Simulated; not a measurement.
# CoSi2 (Fm-3m): optical mode 3 T1u to A2u single part against strain, fitted and tested on a withheld row

The database entry behind the starting cell differs from later determinations by our own check (0.1 to 0.3 % short, probably kX units), so it need not match the best structure at ambient conditions.

System: CoSi2 (Fm-3m), 2 Si and 1 Co in the cell. From the study “CoSi2 (Fm-3m): modes against uniaxial strain along [001]”.

Method: DFT PBEsol, scalar-relativistic, plane waves, PAW; PAW set soft_1. Settings shared by all rows: cutoff 420 eV. These are harmonic frequencies at zero temperature: anharmonic shifts, linewidths and thermal expansion are left out. The runs are without spin polarisation, although the cell has an odd electron count. The PAW files were made for PBE; the program adapts parts of them to the functional of the run, but their partial waves stay those of PBE, an approximation that was not tested in this session. Only the zone centre was solved, so an instability at another wavevector cannot show here.

Optical modes are counted from below at rest and tracked from member to member by their patterns, and modes that stay within 0.3 cm⁻¹ of each other stand once; the edges not held and the atoms are relaxed in each cell; all runs use 16×16×16 k points and Methfessel-Paxton smearing of 0.2 eV.

Computed values, one withheld:

```
strain (%)  optical mode 3 T1u to A2u single part (cm⁻¹)
        -4                                        350.75
        -3                                        348.96
        -2                                        347.09
        -1                                        345.16
         0                                        343.22
         1                                        341.26
         2                                        339.23
         3                                        337.07
         4                                             ?
```

Choose a law, fit it, and give the withheld optical mode 3 T1u to A2u single part (strain = 4 %).

**Law.** A mode that keeps its pattern shifts smoothly with strain, linearly at first; a cubic holds the slope and its change. In symbols, ω = c0 + c1 x + c2 x² + c3 x³, x in %, with optical mode 3 T1u to A2u single part in cm⁻¹.

**Fit.** Least squares on 8 rows gives c0 = 343.242, c1 = -1.9641, c2 = -0.025747 and c3 = -0.0012121.

```
strain (%)  computed      fit  computed − fit
        -4    350.75  350.764          -0.014
        -3    348.96  348.935           0.025
        -2    347.09  347.077           0.013
        -1    345.16  345.182          -0.022
         0    343.22  343.242          -0.022
         1    341.26  341.251           0.009
         2    339.23  339.201           0.029
         3    337.07  337.085          -0.015
```

At zero strain the mode shifts by -1.96 cm⁻¹, or -0.572 %, for each percent of strain.

**Prediction.** At strain = 4 % the law predicts 334.896 cm⁻¹. The computed value is 334.68 cm⁻¹, 0.216 below the prediction (0.1 % of it). The row lies beyond the fitted rows, so this is an extrapolation. The miss is 11 times the rms residual of the fit, 0.020.

So the prediction fails: the law follows the fitted rows but not this one.

Measured cost of this study's runs, whether or not they are used above (PBEsol, CoSi2, 3 atoms, cutoff 420 eV), all on 4 threads of Intel Xeon at 2.50GHz (Skylake/Cascade Lake), shared host:

| run | k-mesh | runs | wall time |
| --- | --- | --- | --- |
| cell relaxation | 14×14×14 | 1 | 13 s |
| cell relaxation | 16×16×16 | 9 | 13 to 47 s each |
| DFPT phonons | 16×16×16 | 9 | 40 s to 1.9 min each |

[Logs are printed without paths, hosts, clocks, repeated set-up lines and the standing remarks that a program may print on its own settings, such as how far it seeks lower states.]

[Hosts, paths, dates, database ids (printed as entryN), source tags and the programs' standing remarks are cut or masked in the printed files.]
